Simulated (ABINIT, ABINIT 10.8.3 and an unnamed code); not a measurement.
**Al2O3 (Corundum): one GW calculation in two programs**

Aim: repeat a many-body step on Al2O3 (Corundum) in a second program.

Calculated with ABINIT 10.8.3 and the unnamed code; PBE and many-body steps on it, plane waves.

Report form: the programs' logs are mostly left out.

## (1) The starting structure

The structure is trigonal, space group R-3c (No. 167). Conventional cell: a = 4.760 Å, b = 4.760 Å, c = 12.996 Å, α = 90.00°, β = 90.00°, γ = 120.00°. Nearest to Al lie 6 O at 1.85 to 1.97 Å. Nearest to O lie 4 Al at 1.85 to 1.97 Å. Farther neighbours and most contacts between anions are not listed.

As a file:

```cif
data_structure
_symmetry_space_group_name_H-M 'R-3c:H'
_symmetry_Int_Tables_number 167
_cell_length_a 4.7605
_cell_length_b 4.7605
_cell_length_c 12.9956
_cell_angle_alpha 90.000
_cell_angle_beta 90.000
_cell_angle_gamma 120.000
_cell_volume 255.05
loop_
_atom_site_label
_atom_site_type_symbol
_atom_site_symmetry_multiplicity
_atom_site_Wyckoff_symbol
_atom_site_fract_x
_atom_site_fract_y
_atom_site_fract_z
_atom_site_occupancy
Al1 Al 12 c 0.66667 0.33333 0.18549 1
O1 O 18 e 0.64001 0.66667 0.41667 1
```

The cell and positions come from the Crystallography Open Database and are kept as given unless a step says otherwise.

## (2) Empty states on the mesh, 4×4×4 mesh, 303 bands

This step: ABINIT 10.8.3; DFT, PBE, plane waves, norm-conserving pseudopotentials.

The sums over transitions need many empty states on a uniform mesh; this step solves for them.

File run.abi:

```
acell 3*1.0 Angstrom
rprim 
  2.380249999995 1.374237978213 4.331866666707
  -2.380249999995 1.374237978213 4.331866666707
  -0.000000000000 -2.748475956495 4.331866666685
ntypat 2
znucl 13 8
natom 10
typat 1 1 1 1 2 2 2 2 2 2
xred 
  0.352160000000 0.352160000000 0.352160000000
  0.147840000000 0.147840000000 0.147840000000
  0.647840000000 0.647840000000 0.647840000000
  0.852160000000 0.852160000000 0.852160000000
  0.556680000000 0.943320000000 0.250000000000
  0.250000000000 0.556680000000 0.943320000000
  0.943320000000 0.250000000000 0.556680000000
  0.443320000000 0.056680000000 0.750000000000
  0.750000000000 0.443320000000 0.056680000000
  0.056680000000 0.750000000000 0.443320000000
pp_dirpath "pseudos"
pseudos "Al.upf, O.upf"
ecut 36
ngkpt 4 4 4
nshiftk 1
shiftk 0 0 0
kptopt 1
chksymbreak 0
iscf -2
irdden 1
istwfk *1
nband 303
nbdbuf 26
tolwfr 1e-09
nstep 60
prtvol 0
indata_prefix "in"
outdata_prefix "out"
tmpdata_prefix "tmp"
```

Run with:

```sh
$ OMP_NUM_THREADS=1 mpirun -n 4 abinit run.abi > log
```

Hardware: 4 MPI ranks of Arm Neoverse V1, shared host.

This step gave:

| Quantity | Value |
| --- | --- |
| gap | 6.266 eV |
| k of the valence top | 0, 0, 0 |
| k of the conduction bottom | 0, 0, 0 |
| least direct gap | 6.266 eV |
| k points computed | 13 |
| lowest point of the top converged band, above the valence top | 107.8716 eV |

On this mesh the gap is 6.266 eV.

The density comes from a self-consistent run that is not shown.

## (3) Screening, 4×4×4 mesh, 127 bands, screening to 141.5 eV

The RPA dielectric matrix is built and inverted for each q.

This step: RPA screening on PBE, plane waves, norm-conserving pseudopotentials.

Edit run.abi of step 2 so:

```diff
@@ -28,10 +28,11 @@
 chksymbreak 0
-iscf -2
-irdden 1
 istwfk *1
-nband 303
-nbdbuf 26
-tolwfr 1e-09
-nstep 60
-prtvol 0
+occopt 1
+irdwfk 1
+optdriver 3
+nband 127
+ecuteps 5.2
+inclvkb 2
+awtr 1
+symchi 1
 indata_prefix "in"
```

This step gave:

```
ε∞ with local fields, on this mesh, along the program's q direction : 3.031
the same without local fields                                       : 3.247
plasma frequency                                                    : 27.90 eV
plane waves in the screening matrix                                 : 321
```

Local fields lower ε∞ by 7 %.

## (4) ABINIT, norm-conserving, Godby-Needs plasmon pole

The self-energy is evaluated for the states that the input lists, and the levels follow from it, in one-shot runs by the linearised quasiparticle equation.

This step: G0W0 on PBE, plane waves, norm-conserving pseudopotentials.

Edit run.abi of step 3 so:

```diff
@@ -31,8 +31,15 @@
 irdwfk 1
-optdriver 3
+optdriver 4
 nband 127
+gwcalctyp 0
+ecutsigx 36
+symsigma 1
+nkptgw 1
+kptgw 
+  0.0000000000 0.0000000000 0.0000000000
+bdgw 
+  22 26
 ecuteps 5.2
-inclvkb 2
-awtr 1
-symchi 1
+irdscr 1
+ppmodel 1
 indata_prefix "in"
```

Numbers from this step:

| Property | Result |
| --- | --- |
| G0W0 gap on the points computed | 8.454 eV |
| starting gap on the mesh | 6.266 eV |
| k of the valence top | 0, 0, 0 |
| k of the conduction bottom | 0, 0, 0 |
| Z at the valence top | 0.819 |
| Z at the conduction bottom | 0.854 |
| least direct G0W0 gap on the computed points | 8.454 eV |

The gap on the mesh goes from 6.27 eV to 8.45 eV, a correction of +2.19 eV.

## (5) Screening, 4×4×4 mesh, 127 bands, screening to 141.5 eV

This step: RPA screening on PBE, plane waves, norm-conserving pseudopotentials.

Edit run.abi of step 4 so:

```diff
@@ -31,15 +31,14 @@
 irdwfk 1
-optdriver 4
+optdriver 3
 nband 127
-gwcalctyp 0
-ecutsigx 36
-symsigma 1
-nkptgw 1
-kptgw 
-  0.0000000000 0.0000000000 0.0000000000
-bdgw 
-  22 26
 ecuteps 5.2
-irdscr 1
-ppmodel 1
+inclvkb 2
+awtr 1
+symchi 1
+gwcalctyp 2
+nfreqre 16
+freqremax 40 eV
+nfreqim 8
+spmeth 1
+nomegasf 120
 indata_prefix "in"
```

Numbers from this step:

```yaml
eps_infinity_with_local_fields_on_this_mesh_along_the_program_s_q_direction: 3.034
the_same_without_local_fields: 3.250
plasma_frequency: 27.90 eV
plane_waves_in_the_screening_matrix: 321
```

## (6) ABINIT, norm-conserving, contour deformation

This step: G0W0 on PBE, plane waves, norm-conserving pseudopotentials.

Edit run.abi of step 5 so:

```diff
@@ -31,14 +31,14 @@
 irdwfk 1
-optdriver 3
+optdriver 4
 nband 127
+gwcalctyp 2
+ecutsigx 36
+symsigma 1
+nkptgw 1
+kptgw 
+  0.0000000000 0.0000000000 0.0000000000
+bdgw 
+  22 26
 ecuteps 5.2
-inclvkb 2
-awtr 1
-symchi 1
-gwcalctyp 2
-nfreqre 16
-freqremax 40 eV
-nfreqim 8
-spmeth 1
-nomegasf 120
+irdscr 1
 indata_prefix "in"
```

Numbers from this step:

| Item | Value |
| --- | --- |
| G0W0 gap on the points computed | 8.476 eV |
| starting gap on the mesh | 6.266 eV |
| k of the valence top | 0, 0, 0 |
| k of the conduction bottom | 0, 0, 0 |
| Z at the valence top | 0.812 |
| Z at the conduction bottom | 0.851 |
| least direct G0W0 gap on the computed points | 8.476 eV |

Against G0W0 in ABINIT (4×4×4 mesh, 127 bands, screening to 141.5 eV, Godby-Needs plasmon pole), the gap moves by +0.022 eV.

## (7) the unnamed code, norm-conserving, Godby-Needs plasmon pole

This step: unnamed code; G0W0 on PBE, plane waves, norm-conserving pseudopotentials.

Now the one-shot GW correction: screening in the RPA, then the self-energy of the levels asked for.

File input.yaml:

```yaml
crystal:
  lattice:
    - [2.38025, 1.3742379782, 4.3318666667]
    - [-2.38025, 1.3742379782, 4.3318666667]
    - [0.0, -2.7484759565, 4.3318666667]
  atoms:
    - { symbol: Al, position: [0.35216, 0.35216, 0.35216] }
    - { symbol: Al, position: [0.14784, 0.14784, 0.14784] }
    - { symbol: Al, position: [0.64784, 0.64784, 0.64784] }
    - { symbol: Al, position: [0.85216, 0.85216, 0.85216] }
    - { symbol: O, position: [0.55668, 0.94332, 0.25] }
    - { symbol: O, position: [0.25, 0.55668, 0.94332] }
    - { symbol: O, position: [0.94332, 0.25, 0.55668] }
    - { symbol: O, position: [0.44332, 0.05668, 0.75] }
    - { symbol: O, position: [0.75, 0.44332, 0.05668] }
    - { symbol: O, position: [0.05668, 0.75, 0.44332] }
kpoints:
  mp_grid: { grid: [4, 4, 4] }
hamiltonian:
  xc: pbe
  pseudopotentials: { kind: nc, accuracy: standard }
scf:
  occupations: { method: fixed }
gw:
  n_empty_bands: 103
  ecut_chi: 141.5
  qp_bands: [v2, c2]
  qp_kpoints: [[0.0, 0.0, 0.0]]
  screening: { model: godby_needs }
  pair_densities: pseudo
  plasmon_pole_fit_frequency: 27.9012
basis:
  ecutwfc: 979.61
```

Run with:

```sh
$ dft run input.yaml --threads 4 --pin off --max-ram 14745MiB --backend cpu --events-out ev --progress --plain --runs-dir out
```

The job ended after 40 s (4 threads; peak memory 0.8 GiB; 2.6 min of CPU time).

Numbers from this step:

```yaml
g0w0_gap_on_the_points_computed: 8.480 eV
starting_gap_on_the_mesh: 6.266 eV
z_at_the_valence_top: 0.8172
z_at_the_conduction_bottom: 0.8530
k_of_the_valence_top: 0, 0, 0
k_of_the_conduction_bottom: 0, 0, 0
gap_by_the_linearised_equation: 8.489 eV
```

Against G0W0 in ABINIT (4×4×4 mesh, 127 bands, screening to 141.5 eV, Godby-Needs plasmon pole), the gap moves by +0.026 eV.

## (8) the unnamed code, PAW, contour deformation

This step: G0W0 on PBE, plane waves, PAW.

Edit input.yaml of step 7 so:

```diff
@@ -20,3 +20,2 @@
   xc: pbe
-  pseudopotentials: { kind: nc, accuracy: standard }
 scf:
@@ -28,6 +27,2 @@
   qp_kpoints: [[0.0, 0.0, 0.0]]
-  screening: { model: godby_needs }
-  pair_densities: pseudo
-  plasmon_pole_fit_frequency: 27.9012
-basis:
-  ecutwfc: 979.61
+  screening: { model: contour_deformation }
```

Run time: 30 s. Hardware: 4 threads; peak memory 0.45 GiB.

Numbers from this step:

```
G0W0 gap on the points computed : 8.776 eV
starting gap on the mesh        : 6.217 eV
Z at the valence top            : 0.8099
Z at the conduction bottom      : 0.8516
k of the valence top            : 0, 0, 0
k of the conduction bottom      : 0, 0, 0
gap by the linearised equation  : 8.793 eV
```

Against G0W0 in ABINIT (4×4×4 mesh, 127 bands, screening to 141.5 eV, contour deformation), the gap moves by +0.300 eV.

## (9) the unnamed code, norm-conserving, contour deformation

This step: G0W0 on PBE, plane waves, norm-conserving pseudopotentials.

Edit input.yaml of step 8 so:

```diff
@@ -20,2 +20,3 @@
   xc: pbe
+  pseudopotentials: { kind: nc, accuracy: standard }
 scf:
@@ -28 +29,4 @@
   screening: { model: contour_deformation }
+  pair_densities: pseudo
+basis:
+  ecutwfc: 979.61
```

Elapsed: 50 s, on 4 threads; peak memory 0.8 GiB.

This step gave:

```
G0W0 gap on the points computed : 8.495 eV
starting gap on the mesh        : 6.266 eV
k of the valence top            : 0, 0, 0
k of the conduction bottom      : 0, 0, 0
gap by the linearised equation  : 8.509 eV
```

Against G0W0 in ABINIT (4×4×4 mesh, 127 bands, screening to 141.5 eV, contour deformation), the gap moves by +0.019 eV.

## (10) The runs together

Times are wall times on the hardware named with each run, good to a factor of about two.

```csv
run,mesh,bands,screening cutoff (eV),DFT gap (eV),gap on the mesh (eV),direct (eV),ε∞ used,time
"ABINIT, norm-conserving, Godby-Needs plasmon pole",4×4×4,127,141.5,6.266,8.454,8.454,3.03,-
"ABINIT, norm-conserving, contour deformation",4×4×4,127,141.5,6.266,8.476,8.476,3.03,-
"unnamed code, norm-conserving, Godby-Needs plasmon pole",4×4×4,127,141.5,6.266,8.480,-,3.04,40 s
"unnamed code, PAW, contour deformation",4×4×4,127,141.5,6.217,8.776,-,3.08,30 s
"unnamed code, norm-conserving, contour deformation",4×4×4,127,141.5,6.266,8.495,-,3.04,50 s
```

## (11) Summary of results

| Item | Value |
| --- | --- |
| ABINIT, norm-conserving, Godby-Needs plasmon pole | 8.454 eV |
| ABINIT, norm-conserving, contour deformation | 8.476 eV |
| unnamed code, norm-conserving, Godby-Needs plasmon pole | 8.480 eV |
| unnamed code, PAW, contour deformation | 8.776 eV |
| unnamed code, norm-conserving, contour deformation | 8.495 eV |
| known limits | not at the basis limit |

What this shows: unnamed code, norm-conserving, Godby-Needs plasmon pole lies +0.026 eV from ABINIT, norm-conserving, Godby-Needs plasmon pole; the starts differ by +0.000 eV and the shifts by +0.026 eV. The unnamed code solves the quasiparticle equation for its root while ABINIT linearises it; linearised, the unnamed code gives 8.489 eV, +0.035 eV from ABINIT. The unnamed code, PAW, contour deformation lies +0.300 eV from ABINIT, norm-conserving, contour deformation; the starts differ by −0.049 eV and the shifts by +0.349 eV. The unnamed code solves the quasiparticle equation for its root while ABINIT linearises it; linearised, the unnamed code gives 8.793 eV, +0.317 eV from ABINIT. The unnamed code, norm-conserving, contour deformation lies +0.019 eV from ABINIT, norm-conserving, contour deformation; the starts differ by +0.000 eV and the shifts by +0.019 eV. The unnamed code solves the quasiparticle equation for its root while ABINIT linearises it; linearised, the unnamed code gives 8.508 eV, +0.033 eV from ABINIT. Rows with PAW differ in potentials and in the treatment of core-valence exchange; only pairs with norm-conserving files and the same frequency model test the programs themselves. The unnamed code builds its density on the GW mesh itself and its time holds the whole chain; ABINIT read a density from a denser mesh. Bands and cutoff are finite, so the gap is not at the basis limit. The miss can reach some tenths of an eV and take either sign; the mesh is an error of its own. In the G0W0 runs levels were corrected at 1 k point alone, so a gap called «on the mesh» is the least over those, and an edge elsewhere would be missed.

[Paths, hosts, dates, memory and timing lines, banners, echoed tables and standing remarks are left out of the program output.]

[Logs are printed without paths, hosts, clocks, repeated set-up lines and the standing remarks that a program may print on its own settings, such as how far it seeks lower states.]

[Runs of the session that timed out or met a known fault of the program may be left out.]

[Hosts, paths, dates, database ids (printed as entryN), source tags and the programs' standing remarks are cut or masked in the printed files.]

[G0W0 gaps are taken among the corrected bands and points alone; a level outside them can change the order at an edge.]

[Where the unnamed code stands beside ABINIT at settings called matched, ABINIT's density can come from a denser mesh and the files from another edition; pairs whose starting gaps differed by over 0.03 eV were left out, so agreement reads better than it is.]
